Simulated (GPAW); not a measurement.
The O K edge of atom 7 in MgCr2O4 (Fd-3m), with 1 Mg at 1.97 Å and 3 Cr at 1.99 Å (distorted tetrahedral, site symmetry 3m), was computed in 2 ways: full core hole (charged cell) and no core hole. Program and functional: GPAW, LDA + U, Gaussian full width 0.9 eV up to 4 eV, rising linearly to 3.5 eV at 25 eV; cells of 14 atoms.

Each run is counted from its own lowest empty level or Fermi level and scaled to a mean of 1 over its first 20 eV.

```csv
E (eV),run 1,run 2
-2.0,0.00,0.00
-1.4,0.00,0.00
-0.8,0.00,0.02
-0.2,0.15,0.40
0.4,0.99,1.53
1.0,1.58,1.23
1.6,1.39,1.00
2.2,1.19,1.22
2.8,1.29,1.16
3.4,0.80,0.54
4.0,0.65,0.67
4.6,1.17,1.18
5.2,1.40,1.48
5.8,0.73,0.89
6.4,0.35,0.41
7.0,0.51,0.64
7.6,0.76,1.09
8.2,0.92,1.31
8.8,1.24,1.63
9.4,1.70,2.07
10.0,1.85,2.02
10.6,1.70,1.55
11.2,1.47,1.16
11.8,1.26,0.94
12.4,1.07,0.80
13.0,0.88,0.69
13.6,0.74,0.61
14.2,0.69,0.60
14.8,0.71,0.67
15.4,0.77,0.75
16.0,0.84,0.83
16.6,0.90,0.87
17.2,0.90,0.87
17.8,0.82,0.80
18.4,0.71,0.70
19.0,0.60,0.61
19.6,0.54,0.57
20.2,0.53,0.57
20.8,0.55,0.59
21.4,0.59,0.62
22.0,0.63,0.65
22.6,0.65,0.66
23.2,0.65,0.67
23.8,0.63,0.66
24.4,0.60,0.65
25.0,0.57,0.64
25.6,0.55,0.63
26.2,0.53,0.63
26.8,0.53,0.65
27.4,0.54,0.68
28.0,0.56,0.72
28.6,0.59,0.76
29.2,0.62,0.80
29.8,0.66,0.84
```

Question: Which run is which?

Run 1: no core hole (area from −2 to 6 eV 6.8, main maxima 0.9 eV (1.60), 2.9 eV (1.30), 5.1 eV (1.43) and 9.9 eV (1.86)). Run 2: full core hole (charged cell) (area from −2 to 6 eV 6.7, main maxima 0.6 eV (1.63), 2.5 eV (1.30), 5.1 eV (1.48) and 9.7 eV (2.13)). With each curve scaled to its own mean, the area from −2 to 6 eV with the hole is 6.7 against 6.8, and the centre of weight from −1 to 20 eV moves by -0.2 eV (first and strongest maxima below 20 eV: 0.9 eV (1.60), 5.1 eV (1.43) and 9.9 eV (1.86) without the hole, 0.6 eV (1.63), 5.1 eV (1.48) and 9.7 eV (2.13) with it); the shape changes all the same, by 21 % r.m.s.

What the underlying runs cost (GPAW, LDA+U, spin-polarised, MgCr2O4, 14 atoms, cutoff 500 eV), all on 4 MPI ranks of Arm Neoverse V2, shared host:

| run | k-mesh | spectrum's k-mesh | empty bands | core hole | wall time |
| --- | --- | --- | --- | --- | --- |
| SCF | 5×5×5 | – | – | – | 4.1 min |
| core-level spectrum | 5×5×5 | 5×5×5 | 109 | – | 8.3 min |
| core-level spectrum | 4×4×4 | 5×5×5 | 109 | FCH | 7 min |

[Banner, clock and machine lines of the logs are left out without a mark of their own.]

[Logs are printed without paths, hosts, clocks, repeated set-up lines and the standing remarks that a program may print on its own settings, such as how far it seeks lower states.]

[Hosts, paths, dates, database ids (printed as entryN), source tags and the programs' standing remarks are cut or masked in the printed files.]

[Lists of maxima count a maximum above −3 eV only where it reaches 4 % of the highest in the window and stands out from its surroundings by 2 % of it (1.5 % where it reaches 55 %); shoulders and weaker maxima are passed over, and of the rest the first, up to two pre-edge ones and the few strongest are named.]
